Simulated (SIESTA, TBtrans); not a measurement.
# point contact of two Pt(111) tips, apexes (Pt and Pt) 2.81 Å apart as built, 3 x 3 cell (relaxed at zero bias, lead layers held): electron transport, part 2 of 2

The experiment to be met: the conductance histogram of clean platinum break junctions at 4.2 K has a large peak at 1.4 to 1.8 G0, from contacts of one atom (Measurement of the conductance of a hydrogen molecule (2002), arXiv cond-mat/0208407). Aim: how much does the transmission of point contact of two Pt(111) tips, apexes (Pt and Pt) 2.81 Å apart as built, 3 x 3 cell (relaxed at zero bias, lead layers held) hang on the level of theory, and what does each level cost? The current runs along the third cell vector; the first and last atoms are layers of the leads.

SIESTA 5.4.2 and TBtrans 5.4.2; PBE, numerical atomic orbitals (SZP), PseudoDojo norm-conserving files converted to PSML; other levels are named step by step (the session's first sound run).

So far, conductance (G₀): step 5 (T(E) at 0 V, case PBE, SZP, periodic) 2.12; step 7 (case basis SZ) 1.99. Also open channels of the lead: step 5 16.2.

## Step 8: Self-consistent junction, 0 V, case functional LDA

This step: LDA, numerical atomic orbitals (SZP), PseudoDojo norm-conserving files converted to PSML; periodic run of the junction (SIESTA 5.4.2).

Changed here: functional LDA. The functional moves the levels of the channel against the Fermi level. The electrode was run again at this level first.

DEV.fdf

```
SystemLabel DEV
NumberOfAtoms 71
NumberOfSpecies 1
%block ChemicalSpeciesLabel
  1 78 Pt
%endblock ChemicalSpeciesLabel
LatticeConstant 1.0 Ang
%block LatticeVectors
  8.421642 0.000000 0.000000
  4.210821 7.293356 0.000000
  0.000000 0.000000 25.501598
%endblock LatticeVectors
AtomicCoordinatesFormat Ang
%block AtomicCoordinatesAndAtomicSpecies
  0.000000 0.000000 1.146040 1
  1.403607 2.431119 1.146040 1
  2.807214 4.862237 1.146040 1
  2.807214 0.000000 1.146040 1
  4.210821 2.431119 1.146040 1
  5.614428 4.862237 1.146040 1
  5.614428 0.000000 1.146040 1
  7.018035 2.431119 1.146040 1
  8.421642 4.862237 1.146040 1
  1.403607 0.810373 3.438121 1
  2.807214 3.241491 3.438121 1
  4.210821 5.672610 3.438121 1
  4.210821 0.810373 3.438121 1
  5.614428 3.241491 3.438121 1
  7.018035 5.672610 3.438121 1
  7.018035 0.810373 3.438121 1
  8.421642 3.241491 3.438121 1
  9.825249 5.672610 3.438121 1
  2.807214 1.620746 5.730201 1
  4.210821 4.051864 5.730201 1
  5.614428 6.482983 5.730201 1
  5.614428 1.620746 5.730201 1
  7.018035 4.051864 5.730201 1
  8.421642 6.482983 5.730201 1
  8.421642 1.620746 5.730201 1
  9.825249 4.051864 5.730201 1
  11.228856 6.482983 5.730201 1
  4.258509 2.458651 7.913600 1
  5.612011 4.806151 7.913886 1
  6.968254 2.457068 7.913886 1
  5.614371 3.241458 10.080183 1
  5.617167 3.243073 13.108965 1
  4.267040 2.463577 15.274618 1
  5.612581 4.804809 15.277810 1
  6.967375 2.458232 15.277809 1
  2.807214 1.620746 17.479316 1
  4.210821 4.051864 17.479316 1
  5.614428 6.482983 17.479316 1
  5.614428 1.620746 17.479316 1
  7.018035 4.051864 17.479316 1
  8.421642 6.482983 17.479316 1
  8.421642 1.620746 17.479316 1
  9.825249 4.051864 17.479316 1
  11.228856 6.482983 17.479316 1
  0.000000 0.000000 19.771396 1
  1.403607 2.431119 19.771396 1
  2.807214 4.862237 19.771396 1
  2.807214 0.000000 19.771396 1
  4.210821 2.431119 19.771396 1
  5.614428 4.862237 19.771396 1
  5.614428 0.000000 19.771396 1
  7.018035 2.431119 19.771396 1
  8.421642 4.862237 19.771396 1
  1.403607 0.810373 22.063477 1
  2.807214 3.241491 22.063477 1
  4.210821 5.672610 22.063477 1
  4.210821 0.810373 22.063477 1
  5.614428 3.241491 22.063477 1
  7.018035 5.672610 22.063477 1
  7.018035 0.810373 22.063477 1
  8.421642 3.241491 22.063477 1
  9.825249 5.672610 22.063477 1
  2.807214 1.620746 24.355557 1
  4.210821 4.051864 24.355557 1
  5.614428 6.482983 24.355557 1
  5.614428 1.620746 24.355557 1
  7.018035 4.051864 24.355557 1
  8.421642 6.482983 24.355557 1
  8.421642 1.620746 24.355557 1
  9.825249 4.051864 24.355557 1
  11.228856 6.482983 24.355557 1
%endblock AtomicCoordinatesAndAtomicSpecies
XC.Functional LDA
XC.Authors PW92
PAO.BasisSize SZP
PAO.EnergyShift 0.01 Ry
PAO.SplitNorm 0.15
Mesh.Cutoff 250 Ry
ElectronicTemperature 300 K
Spin non-polarized
MaxSCFIterations 200
SCF.MustConverge true
SCF.DM.Tolerance 0.0001
SCF.H.Tolerance 0.001 eV
SCF.Mixer.Method Pulay
SCF.Mixer.Weight 0.05
SCF.Mixer.History 10
WriteMullikenPop 1
%block kgrid.MonkhorstPack
  3 0 0 0.0
  0 3 0 0.0
  0 0 1 0.0
%endblock kgrid.MonkhorstPack
%block TS.Elecs
  Left
  Right
%endblock TS.Elecs
%block TS.Elec.Left
  HS ELEC.TSHS
  chemical-potential Left
  semi-inf-direction -A3
  electrode-position 1
  bulk false
  Eta 0.0001 eV
  Out-of-core true
  tbt.Out-of-core false
%endblock TS.Elec.Left
%block TS.Elec.Right
  HS ELEC.TSHS
  chemical-potential Right
  semi-inf-direction +A3
  electrode-position end -1
  bulk false
  Eta 0.0001 eV
  Out-of-core true
  tbt.Out-of-core false
%endblock TS.Elec.Right
%block TS.ChemPots
  Left
  Right
%endblock TS.ChemPots
%block TS.ChemPot.Left
  mu V/2
  contour.eq
    begin
      C-Left
      T-Left
    end
%endblock TS.ChemPot.Left
%block TS.Contour.C-Left
  part circle
  from -120.0 eV + V/2 to -10 kT + V/2
  points 40
  method g-legendre
%endblock TS.Contour.C-Left
%block TS.Contour.T-Left
  part tail
  from prev to inf
  points 10
  method g-fermi
%endblock TS.Contour.T-Left
%block TS.ChemPot.Right
  mu -V/2
  contour.eq
    begin
      C-Right
      T-Right
    end
%endblock TS.ChemPot.Right
%block TS.Contour.C-Right
  part circle
  from -120.0 eV - V/2 to -10 kT - V/2
  points 40
  method g-legendre
%endblock TS.Contour.C-Right
%block TS.Contour.T-Right
  part tail
  from prev to inf
  points 10
  method g-fermi
%endblock TS.Contour.T-Right
TS.Elecs.Neglect.Principal true
TS.Contours.Eq.Pole 2.5 eV
%block TS.Contours.nEq
  neq
%endblock TS.Contours.nEq
%block TS.Contour.nEq.neq
  part line
  from -|V|/2 - 5 kT to |V|/2 + 5 kT
  delta 0.02 eV
  method mid-rule
%endblock TS.Contour.nEq.neq
SaveElectrostaticPotential true
DM.UseSaveDM true
SolutionMethod diagon
TS.HS.Save true
```

Launch:

```sh
OMP_NUM_THREADS=1 mpirun -n 8 siesta DEV.fdf > lda.scf0.out
```

The job ended after 2.1 min (8 MPI ranks of Arm Neoverse V1, shared host; peak memory 1.8 GiB).

The largest force on an atom between the electrode layers is 1.0 eV/Å; atoms there that the relaxation held count too.

## Step 9: Transmission at zero bias, case functional LDA

This step: LDA, numerical atomic orbitals (SZP), PseudoDojo norm-conserving files converted to PSML; Hamiltonian of the periodic cell between leads' self-energies (TBtrans 5.4.2).

TBT.fdf

```
TS.Voltage 0 eV
TBT.HS DEV.TSHS
%block TBT.k
  4 0 0 0.0
  0 4 0 0.0
  0 0 1 0.0
%endblock TBT.k
%block TBT.Contour.line
  from -0.62 eV to 0.62 eV
  delta 0.04 eV
  method mid-rule
%endblock TBT.Contour.line
TBT.T.Bulk true
TBT.DOS.Gf true
TBT.T.Eig 5
TBT.Elecs.Eta 0.0001 eV
%include DEV.fdf
```

Launch:

```sh
OMP_NUM_THREADS=1 mpirun -n 8 tbtrans TBT.fdf > lda.tbt0.out
```

Elapsed: 3.1 min, on 8 MPI ranks; peak memory 0.8 GiB.

One spin. Transmission against energy, zero at the Fermi level:

energy (eV), transmission and a bar from the least value:
```
   -0.600       1.41 #######
   -0.560       1.23 ####
   -0.520       1.15 ###
   -0.480       1.19 ###
   -0.440       1.20 ####
   -0.400       1.27 #####
   -0.360       1.39 #######
   -0.320       1.67 ############
   -0.280       1.98 ##################
   -0.240       2.21 ######################
   -0.200       2.45 ###########################
   -0.160       2.54 ############################
   -0.120       2.64 ##############################
   -0.080       2.49 ###########################
   -0.040       2.15 #####################
    0.000       2.02 ###################
    0.040       2.16 #####################
    0.080       2.20 ######################
    0.120       1.64 ############
    0.160       1.34 ######
    0.200       1.23 ####
    0.240       1.13 ##
    0.280       1.09 #
    0.320       1.06 #
    0.360       1.04 #
    0.400       1.04 #
    0.440       1.02 
    0.480       1.01 
    0.520       1.01 
    0.560       1.02 
    0.600       1.01
```

The conductance is 2.13 G0, 0.77 % over that of the case PBE, SZP, periodic. The largest eigenchannels at the Fermi level pass 0.94, 0.62 and 0.45 (means over the transverse mesh).

## Step 10: The ladder of levels

This step: transmission of one junction over levels of basis, functional and code, with cost (SIESTA post-processed).

The levels are set side by side. They share one geometry, unless a row names other leads, so they differ by the settings that each row names.

Times from shared hosts. Ladder, by row:

```
             level  program  T at E_F, sum over listed spins  conductance (G0)  r.m.s. of T(E) from the first row  core-minutes, all zero-bias steps
PBE, SZP, periodic  TBtrans                            2.007             2.116                                  0                              48.02
          basis SZ  TBtrans                            1.954             1.985                             0.3459                              22.87
    functional LDA  TBtrans                            2.024             2.133                            0.04801                              45.67
```

1e-10 stands for smaller values and for energies where a level's lead has no channel. Transmission against energy, zero at the Fermi level:

```
energy (eV)  PBE, SZP, periodic  basis SZ  functional LDA
     -0.600                1.28      1.11            1.41
     -0.560                1.19      1.09            1.23
     -0.480                1.18      1.10            1.19
     -0.440                1.16      1.15            1.20
     -0.360                1.34      1.09            1.39
     -0.320                1.61      1.13            1.67
     -0.240                2.13      1.33            2.21
     -0.200                2.32      1.55            2.45
     -0.160                2.54      1.90            2.54
     -0.120                2.70      2.32            2.64
     -0.080                2.51      2.35            2.49
     -0.040                2.18      2.18            2.15
      0.000                2.01      1.95            2.02
      0.040                2.09      1.83            2.16
      0.080                2.16      1.89            2.20
      0.160                1.35     0.988            1.34
      0.200                1.22     0.952            1.23
      0.240                1.12     0.935            1.13
      0.320                1.05     0.889            1.06
      0.360                1.03     0.868            1.04
      0.440                1.01     0.838            1.02
      0.480                1.00     0.834            1.01
      0.560                1.01     0.807            1.02
      0.600                1.01     0.806            1.01
```

## Step 11: Summary of results

| Quantity | Value |
| --- | --- |
| conductance, PBE, SZP, periodic | 2.12 G₀ |
| conductance, basis SZ | 1.99 G₀ |
| conductance, functional LDA | 2.13 G₀ |
| largest force component left on a free atom in the relaxation shown, at its settings | 0.0567 eV/Å |

**Reading.** The conductance is 2.12 G0 by PBE, SZP, periodic and spans 1.99 (basis SZ) to 2.13 G0 (functional LDA) over the 3 levels of the ladder counted here; side tests aren't counted. So the choice hardly matters here. Against the experiment, the case PBE, SZP, periodic gives 2.12 G0, which is higher; 0 of the 3 cases fall between 1.4 and 1.8 G0. A histogram averages over many geometries, of which this is one. Among rungs that give a conductance the cost spans 23 to 48 core-minutes on shared hosts, where costs within about 30 % count as alike and the number of cycles enters too; among the ladder's rungs the cheapest within 10 % of the conductance by PBE, SZP, periodic is basis SZ, a match at the Fermi level that need not hold over the whole curve. The lower face lies in the electrode layer itself, so the junction's own Hamiltonian is kept there and the leads enter by their self-energies alone. In the case basis SZ T(E) doesn't run one way near the Fermi level; it lies from 1.8 to 2.4 within 0.08 eV. The transverse mesh and the energy step were not refined, so the conductance is not shown to be converged. After the relaxation the apexes stand 3.03 Å apart. Spin-orbit coupling is left out. Of the session's 11 records, 2 are not shown: repeated electrode runs and relaxations, cycles of the same form as earlier ones, some side tests of settings, or summaries that rest on unsound runs.

[Logs are printed without paths, hosts, clocks, repeated set-up lines and the standing remarks that a program may print on its own settings, such as how far it seeks lower states.]

[Hosts, paths, dates, database ids (printed as entryN), source tags and the programs' standing remarks are cut or masked in the printed files.]
